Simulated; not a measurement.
# Calculated records

### How LiTaO2 (model structure) absorbs and reflects light

Symmetry: P-3m1, No. 164, trigonal system. The conventional cell has a = 2.853 Å, b = 2.853 Å, c = 5.577 Å, α = 90.00°, β = 90.00°, γ = 120.00°. Ta has 6 O at 2.18 Å nearest. Nearest to O lie 3 Li at 2.14 Å and 3 Ta at 2.18 Å. Li has 6 O at 2.14 Å nearest. Farther neighbours and most contacts between anions are not listed.

```
Ta O Li
1.0
     2.85337    0.00000    0.00000
    -1.42668    2.47109    0.00000
     0.00000    0.00000    5.57678
Ta O Li
1 2 1
Cartesian
  0.0000 0.0000 0.0000
  1.4267 0.8237 4.1526
  0.0000 1.6474 1.4242
  0.0000 0.0000 2.7884
```

- method: DFT, PBE, plane-wave PAW, default files, scalar-relativistic, independent-particle optical response without local fields (and 2 further levels or steps)
- program: unnamed code
- settings of one run: response mesh 18×18×8, line width 0.2 eV, carrier damping 0.1 eV, cutoff 420 eV, Fermi-Dirac occupations, smearing width 0.05 eV, geometry relaxed
- cost: 3 runs, 2.4 min in all on 4 threads of Intel Xeon 6975P-C (Granite Rapids), shared host (the runs of this entry)
- notes: The structure was built from a prototype and need not be the compound’s stable phase. The program’s warnings: optics on partly filled bands. The Fermi-Dirac width of 0.05 eV acts as an electron temperature of 580 K in the carriers’ term. In the base run ε includes the program’s bounded estimate of what the bands above those summed add. Along x the bare Drude plasma energy is 5.6 eV; Re ε first rises through zero at 3.41 eV, far lower, because interband transitions screen the carriers. The run has no spin polarisation; magnetic order or correlation, untested here, could change the spectrum. Spin-orbit coupling is left out although heavy atoms are present.
- gap on the path: 0 eV
- main peak of the optical conductivity above 1 eV, first axis: 9.86 eV
- Drude plasma energy, first axis: 5.61 eV

At this level (PBE, independent particles) LiTaO2 is a metal with a Drude plasma energy of 5.6 eV along x, 5.6 eV along y and 1.1 eV along z; it reflects 86 % at 550 nm for E ∥ x. The cell shrank by 7.6 % in volume.

[Logs are printed without paths, hosts, clocks, repeated set-up lines and the standing remarks that a program may print on its own settings, such as how far it seeks lower states.]

[Hosts, paths, dates, database ids (printed as entryN), source tags and the programs' standing remarks are cut or masked in the printed files.]
